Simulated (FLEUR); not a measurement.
# Collinear magnetic orders of FeCo (Wairauite) with FLEUR, part 3 of 4

Aim: find out whether FeCo (Wairauite) carries moments, and which collinear order costs least.

FLEUR MaX-R8.1; PBE; all-electron FLAPW, Dirac cores, scalar-relativistic bands.

So far, largest spin moment in the muffin-tin sphere (μB): step 2 (order 1, typed as ferro ++) 2.85; step 3 (run 2 (antiferro q=(0,1/2,1/2) +-+-)) 2.77; step 4 (run 3 (ferri +-)) 2.85.

### 5. Start 4: antiferro q=(0,0,1/2) +-+-

Reversing part of the moments tests the sign of the couplings between them.

This order needs a doubled cell of 4 atoms. The mesh is halved along the doubled vector, so that both cells sample the same points. The k list default-1 (kpts.xml, not shown) is a Γ-centred 10×10×5 mesh.

Contents of inp.xml:

```
<?xml version="1.0" encoding="UTF-8" standalone="no"?>
<fleurInput fleurInputVersion="0.39">
   <comment>
      FeCo
   </comment>
   <calculationSetup>
      <cutoffs Kmax="3.6" Gmax="10.8" GmaxXC="10.8" numbands="0"/>
      <scfLoop itmax="90" minDistance="0.00002" maxIterBroyd="15" imix="Anderson" alpha="0.05" precondParam="0.0" spinf="2.0" sdNocoIR="T"/>
      <coreElectrons ctail="T" frcor="F" kcrel="0" coretail_lmax="0"/>
      <xcFunctional name="pbe" relativisticCorrections="F"/>
      <magnetism jspins="2"/>
      <soc l_soc="F" theta="0.0" phi="0.0" spav="F"/>
      <expertModes spex="0" secvar="F"/>
      <geometryOptimization l_f="F" forcealpha="1.0" forcemix="BFGS" epsdisp="0.00001" epsforce="0.00001"/>
      <ldaU l_linMix="F" mixParam="0.05" spinf="1.0"/>
   </calculationSetup>
   <cell>
      <bzIntegration valenceElectrons="66.0" mode="hist" fermiSmearingEnergy="0.00110248">
         <kPointListSelection listName="default-1"/>
         <xi:include xmlns:xi="http://www.w3.org/2001/XInclude" href="kpts.xml"> </xi:include>
      </bzIntegration>
      <xi:include xmlns:xi="http://www.w3.org/2001/XInclude" href="sym.xml"> </xi:include>
      <bulkLattice scale="1.0">
         <bravaisMatrix>
            <row-1>    5.3989475379821998     0.0000000000000000     0.0000000000000000</row-1>
            <row-2>    0.0000000000000000     5.3989475379821998     0.0000000000000000</row-2>
            <row-3>    0.0000000000000000     0.0000000000000000    10.7978950759643997</row-3>
         </bravaisMatrix>
      </bulkLattice>
   </cell>
   <atomSpecies>
      <species name="Iron (Fe) 2.801" element="Fe" atomicNumber="26">
         <mtSphere radius="2.28" gridPoints="753" logIncrement="0.016"/>
         <atomicCutoffs lmax="8" lnonsphr="6"/>
         <electronConfig flipSpins="F">
            <coreConfig>(1s1/2) (2s1/2) (2p1/2) (2p3/2)</coreConfig>
            <valenceConfig>(3s1/2) (3p1/2) (3p3/2) (4s1/2) (3d3/2) (3d5/2)</valenceConfig>
            <stateOccupation state="(3d3/2)" spinUp="1.4005" spinDown="0.9995"/>
            <stateOccupation state="(3d5/2)" spinUp="3.0" spinDown="0.6"/>
         </electronConfig>
         <energyParameters s="4" p="4" d="3" f="4"/>
         <lo type="SCLO" l="0" n="3" eDeriv="0"/>
         <lo type="SCLO" l="1" n="3" eDeriv="0"/>
      </species>
      <species name="Iron (Fe) -2.801" element="Fe" atomicNumber="26">
         <mtSphere radius="2.28" gridPoints="753" logIncrement="0.016"/>
         <atomicCutoffs lmax="8" lnonsphr="6"/>
         <electronConfig flipSpins="F">
            <coreConfig>(1s1/2) (2s1/2) (2p1/2) (2p3/2)</coreConfig>
            <valenceConfig>(3s1/2) (3p1/2) (3p3/2) (4s1/2) (3d3/2) (3d5/2)</valenceConfig>
            <stateOccupation state="(3d3/2)" spinUp="0.9995" spinDown="1.4005"/>
            <stateOccupation state="(3d5/2)" spinUp="0.6" spinDown="3.0"/>
         </electronConfig>
         <energyParameters s="4" p="4" d="3" f="4"/>
         <lo type="SCLO" l="0" n="3" eDeriv="0"/>
         <lo type="SCLO" l="1" n="3" eDeriv="0"/>
      </species>
      <species name="Cobalt (Co2.000" element="Co" atomicNumber="27">
         <mtSphere radius="2.28" gridPoints="753" logIncrement="0.016"/>
         <atomicCutoffs lmax="8" lnonsphr="6"/>
         <electronConfig flipSpins="F">
            <coreConfig>(1s1/2) (2s1/2) (2p1/2) (2p3/2)</coreConfig>
            <valenceConfig>(3s1/2) (3p1/2) (3p3/2) (4s1/2) (3d3/2) (3d5/2)</valenceConfig>
            <stateOccupation state="(3d3/2)" spinUp="1.5" spinDown="1.3"/>
            <stateOccupation state="(3d5/2)" spinUp="3.0" spinDown="1.2"/>
         </electronConfig>
         <energyParameters s="4" p="4" d="3" f="4"/>
         <lo type="SCLO" l="0" n="3" eDeriv="0"/>
         <lo type="SCLO" l="1" n="3" eDeriv="0"/>
      </species>
      <species name="Cobalt (Co-2.000" element="Co" atomicNumber="27">
         <mtSphere radius="2.28" gridPoints="753" logIncrement="0.016"/>
         <atomicCutoffs lmax="8" lnonsphr="6"/>
         <electronConfig flipSpins="F">
            <coreConfig>(1s1/2) (2s1/2) (2p1/2) (2p3/2)</coreConfig>
            <valenceConfig>(3s1/2) (3p1/2) (3p3/2) (4s1/2) (3d3/2) (3d5/2)</valenceConfig>
            <stateOccupation state="(3d3/2)" spinUp="1.3" spinDown="1.5"/>
            <stateOccupation state="(3d5/2)" spinUp="1.2" spinDown="3.0"/>
         </electronConfig>
         <energyParameters s="4" p="4" d="3" f="4"/>
         <lo type="SCLO" l="0" n="3" eDeriv="0"/>
         <lo type="SCLO" l="1" n="3" eDeriv="0"/>
      </species>
   </atomSpecies>
   <atomGroups>
      <atomGroup species="Iron (Fe) 2.801">
         <relPos label="                   1">1.000/2.000 1.000/2.000 1.000/4.000</relPos>
         <force calculate="T" relaxXYZ="TTT"/>
      </atomGroup>
      <atomGroup species="Iron (Fe) -2.801">
         <relPos label="                   2">1.000/2.000 1.000/2.000 -1.000/4.000</relPos>
         <force calculate="T" relaxXYZ="TTT"/>
      </atomGroup>
      <atomGroup species="Cobalt (Co2.000">
         <relPos label="                   3">.0000000000 .0000000000 .0000000000</relPos>
         <force calculate="T" relaxXYZ="TTT"/>
      </atomGroup>
      <atomGroup species="Cobalt (Co-2.000">
         <relPos label="                   4">.0000000000 .0000000000 1.000/2.000</relPos>
         <force calculate="T" relaxXYZ="TTT"/>
      </atomGroup>
   </atomGroups>
   <output dos="F" band="F" slice="F">
      <bandDOS minEnergy="-.5*Htr" maxEnergy="0.5*Htr" sigma="0.015" storeEVData="T"/>
      <plotting iplot="0" polar="F">
         <plot TwoD="T" vec1="  1.0  0.0  0.0" vec2="  0.0  1.0  0.0" vec3="  0.0  0.0  1.0" zero="  0.0  0.0  0.0" file="plot"/>
      </plotting>
      <moessbauerParams electricFieldGradient="F" isomerShift="F" coreHyperfine="F" valenceHyperfine="F"/>
   </output>
</fleurInput>
```

Contents of crystal.txt:

```
FeCo
&input film=F cartesian=F /
2.85700000000  0.00000000000  0.00000000000
0.00000000000  2.85700000000  0.00000000000
0.00000000000  0.00000000000  5.71400000000
1.8897261246
1.0 1.0 1.0

4
26 0.50000000000  0.50000000000  0.25000000000 : 2.801
26 0.50000000000  0.50000000000  0.75000000000 : -2.801
27 0.00000000000  0.00000000000  0.00000000000 : 2.000
27 0.00000000000  0.00000000000  0.50000000000 : -2.000

&kpt div1=10 div2=10 div3=5 gamma=T /
```

Command:

```
> OMP_NUM_THREADS=1 inpgen -f crystal.txt > inpgen.log  # inp.xml is then edited as shown
> OMP_NUM_THREADS=1 mpirun -n 4 fleur_MPI > fleur.log
```

Output:

```text
[banner, memory and clock lines left out]
Welcome to FLEUR        (www.flapw.de)
      MaX-Release 8.1          (www.max-centre.eu)

 ========== k-point set info ==========
 Selected k-point list: default-1
 k-point list type: mesh
 0 x 0 x 0
 Number of k points: 64

 [... set-up left out ...]
 Iteration:     1   Distance:      21.41736877 me/bohr^3
 Iteration:     2   Distance:      14.66275666 me/bohr^3
 Iteration:     3   Distance:      14.32543755 me/bohr^3
 Iteration:     4   Distance:      10.80451478 me/bohr^3
 Iteration:     5   Distance:       7.62040847 me/bohr^3
[...]
<sumOfEigenvalues value="    -3076.7693212739">
               <coreElectrons value="-3020.4491856110"/>
               <valenceElectrons value="-56.3201356629"/>
            </sumOfEigenvalues>
         [... left out ...]
            <freeEnergy value="-5332.5319050852"/>
            <extrapolationTo0K value="-5332.5317081959"/>
         </totalEnergy>
         <densityConvergence units="me/bohr^3">
            <chargeDensity spin="1" distance="0.0000126375"/>
            <chargeDensity spin="2" distance="0.0000117913"/>
            <overallChargeDensity distance="0.0000182566"/>
            <spinDensity distance="0.0000162537"/>
         </densityConvergence>
      </iteration>
```

Run time: 49 s. Hardware: 4 MPI ranks of AMD EPYC 9R45, shared host; peak memory 0.35 GiB.

This step gave:

```yaml
free_energy: -145105.5853 eV
program_s_band_gap_on_this_mesh_in_a_metal_only_a_level_spacing: 2.40e-8 eV
magnetization: 0 μB
final_state: antiferromagnetic
largest_moment: 2.864 μB
```

It lies 240 meV a seeded atom over the first start, and its largest moment is 2.86 μB against 2.85 μB.

### 6. Start 5: no spin polarisation

A spinless run gives the zero against which the gain from the moments is read.

The k list default-1 (kpts.xml, not shown) is a Γ-centred 10×10×10 mesh.

Contents of inp.xml:

```
<?xml version="1.0" encoding="UTF-8" standalone="no"?>
<fleurInput fleurInputVersion="0.39">
   <comment>
      FeCo
   </comment>
   <calculationSetup>
      <cutoffs Kmax="3.6" Gmax="10.8" GmaxXC="10.8" numbands="0"/>
      <scfLoop itmax="90" minDistance="0.00002" maxIterBroyd="15" imix="Anderson" alpha="0.05" precondParam="0.0" spinf="2.0" sdNocoIR="T"/>
      <coreElectrons ctail="T" frcor="F" kcrel="0" coretail_lmax="0"/>
      <xcFunctional name="pbe" relativisticCorrections="F"/>
      <magnetism jspins="1"/>
      <soc l_soc="F" theta="0.0" phi="0.0" spav="F"/>
      <expertModes spex="0" secvar="F"/>
      <geometryOptimization l_f="F" forcealpha="1.0" forcemix="BFGS" epsdisp="0.00001" epsforce="0.00001"/>
      <ldaU l_linMix="F" mixParam="0.05" spinf="1.0"/>
   </calculationSetup>
   <cell>
      <bzIntegration valenceElectrons="33.0" mode="hist" fermiSmearingEnergy="0.00110248">
         <kPointListSelection listName="default-1"/>
         <xi:include xmlns:xi="http://www.w3.org/2001/XInclude" href="kpts.xml"> </xi:include>
      </bzIntegration>
      <xi:include xmlns:xi="http://www.w3.org/2001/XInclude" href="sym.xml"> </xi:include>
      <bulkLattice scale="1.0">
         <bravaisMatrix>
            <row-1>    5.3989475379821998     0.0000000000000000     0.0000000000000000</row-1>
            <row-2>    0.0000000000000000     5.3989475379821998     0.0000000000000000</row-2>
            <row-3>    0.0000000000000000     0.0000000000000000     5.3989475379821998</row-3>
         </bravaisMatrix>
      </bulkLattice>
   </cell>
   <atomSpecies>
      <species name="Iron (Fe)" element="Fe" atomicNumber="26">
         <mtSphere radius="2.28" gridPoints="753" logIncrement="0.016"/>
         <atomicCutoffs lmax="8" lnonsphr="6"/>
         <electronConfig flipSpins="F">
            <coreConfig>(1s1/2) (2s1/2) (2p1/2) (2p3/2)</coreConfig>
            <valenceConfig>(3s1/2) (3p1/2) (3p3/2) (4s1/2) (3d3/2) (3d5/2)</valenceConfig>
            <stateOccupation state="(3d3/2)" spinUp="1.200000" spinDown="1.200000"/>
            <stateOccupation state="(3d5/2)" spinUp="1.800000" spinDown="1.800000"/>
         </electronConfig>
         <energyParameters s="4" p="4" d="3" f="4"/>
         <lo type="SCLO" l="0" n="3" eDeriv="0"/>
         <lo type="SCLO" l="1" n="3" eDeriv="0"/>
      </species>
      <species name="Cobalt (Co)" element="Co" atomicNumber="27">
         <mtSphere radius="2.28" gridPoints="753" logIncrement="0.016"/>
         <atomicCutoffs lmax="8" lnonsphr="6"/>
         <electronConfig flipSpins="F">
            <coreConfig>(1s1/2) (2s1/2) (2p1/2) (2p3/2)</coreConfig>
            <valenceConfig>(3s1/2) (3p1/2) (3p3/2) (4s1/2) (3d3/2) (3d5/2)</valenceConfig>
            <stateOccupation state="(3d3/2)" spinUp="1.400000" spinDown="1.400000"/>
            <stateOccupation state="(3d5/2)" spinUp="2.100000" spinDown="2.100000"/>
         </electronConfig>
         <energyParameters s="4" p="4" d="3" f="4"/>
         <lo type="SCLO" l="0" n="3" eDeriv="0"/>
         <lo type="SCLO" l="1" n="3" eDeriv="0"/>
      </species>
   </atomSpecies>
   <atomGroups>
      <atomGroup species="Iron (Fe)">
         <relPos label="                   1">1.000/2.000 1.000/2.000 1.000/2.000</relPos>
         <force calculate="T" relaxXYZ="TTT"/>
      </atomGroup>
      <atomGroup species="Cobalt (Co)">
         <relPos label="                   2">.0000000000 .0000000000 .0000000000</relPos>
         <force calculate="T" relaxXYZ="TTT"/>
      </atomGroup>
   </atomGroups>
   <output dos="F" band="F" slice="F">
      <bandDOS minEnergy="-.5*Htr" maxEnergy="0.5*Htr" sigma="0.015" storeEVData="T"/>
      <plotting iplot="0" polar="F">
         <plot TwoD="T" vec1="  1.0  0.0  0.0" vec2="  0.0  1.0  0.0" vec3="  0.0  0.0  1.0" zero="  0.0  0.0  0.0" file="plot"/>
      </plotting>
      <moessbauerParams electricFieldGradient="F" isomerShift="F" coreHyperfine="F" valenceHyperfine="F"/>
   </output>
</fleurInput>
```

Contents of crystal.txt:

```
FeCo
&input film=F cartesian=F /
2.85700000000  0.00000000000  0.00000000000
0.00000000000  2.85700000000  0.00000000000
0.00000000000  0.00000000000  2.85700000000
1.8897261246
1.0 1.0 1.0

2
26 0.50000000000  0.50000000000  0.50000000000
27 0.00000000000  0.00000000000  0.00000000000

&kpt div1=10 div2=10 div3=10 gamma=T /
```

Output:

```text
[banner, memory and clock lines left out]
Welcome to FLEUR        (www.flapw.de)
      MaX-Release 8.1          (www.max-centre.eu)

 ========== k-point set info ==========
 Selected k-point list: default-1
 k-point list type: mesh
 10 x 10 x 10
 Number of k points: 56

 [... set-up left out ...]
 Iteration:     1   Distance:      21.57207146 me/bohr^3
 Iteration:     2   Distance:      13.78908602 me/bohr^3
 Iteration:     3   Distance:       8.57000526 me/bohr^3
 Iteration:     4   Distance:       6.05191987 me/bohr^3
 Iteration:     5   Distance:       7.60248207 me/bohr^3
[...]
<FermiEnergy value="0.3315032888" units="Htr"/>
         [... left out ...]
         <totalEnergy value="    -2666.2368596251" units="Htr">
            <sumOfEigenvalues value="    -1538.5759631715">
               <coreElectrons value="-1510.3901949257"/>
               <valenceElectrons value="-28.1857682458"/>
            </sumOfEigenvalues>
         [... left out ...]
            <freeEnergy value="-2666.2378736479"/>
            <extrapolationTo0K value="-2666.2373666365"/>
         </totalEnergy>
         <densityConvergence units="me/bohr^3">
            <chargeDensity spin="1" distance="0.0000109028"/>
         </densityConvergence>
      </iteration>
```

Run time: 4.5 s. Hardware: 4 MPI ranks; peak memory 0.19 GiB.

Read from the output:

| Item | Value |
| --- | --- |
| free energy | -72552.0286 eV |
| program's band gap on this mesh (in a metal only a level spacing) | 0.007576 eV |
| final state | non-magnetic (no spin polarisation) |

It lies 622 meV a seeded atom over the first start.

### 7. Energies of the orders

Free energies are divided by the number of seeded atoms, so that cells of unlike size compare. Wavevectors q in the names are fractions of the primitive cell's reciprocal vectors.

Orders:

| start | final state | typed order kept | energy over the lowest (meV a seeded atom) | largest sphere moment (μB) | net moment (μB a primitive cell) | mesh matched | CPU time (s) |
| --- | --- | --- | --- | --- | --- | --- | --- |
| ferro ++ | ferromagnetic | yes | 0 | 2.853 | 4.557 | yes | 31.83 |
| antiferro q=(0,1/2,1/2) +-+- | antiferromagnetic | yes | 292.7 | 2.772 | 0 | yes | 400.8 |
| ferri +- | ferromagnetic | no | 1.21e-4 | 2.853 | 4.557 | yes | 47.96 |
| antiferro q=(0,0,1/2) +-+- | antiferromagnetic | yes | 240.1 | 2.864 | 0 | yes | 193 |
| no spin polarisation | non-magnetic | - | 622.1 | 0 | 0 | yes | 16.99 |

(Part 3 of 4 ends here.)

[Logs and program files are shortened in this print: banners, set-up blocks, solver, clock and traceback lines can be left out without a mark of their own.]

[Logs are printed without paths, hosts, clocks, repeated set-up lines and the standing remarks that a program may print on its own settings, such as how far it seeks lower states.]

[Hosts, paths, dates, database ids (printed as entryN), source tags and the programs' standing remarks are cut or masked in the printed files.]

[Where a cell is said to come from a database of computed structures, the database is the Materials Project.]
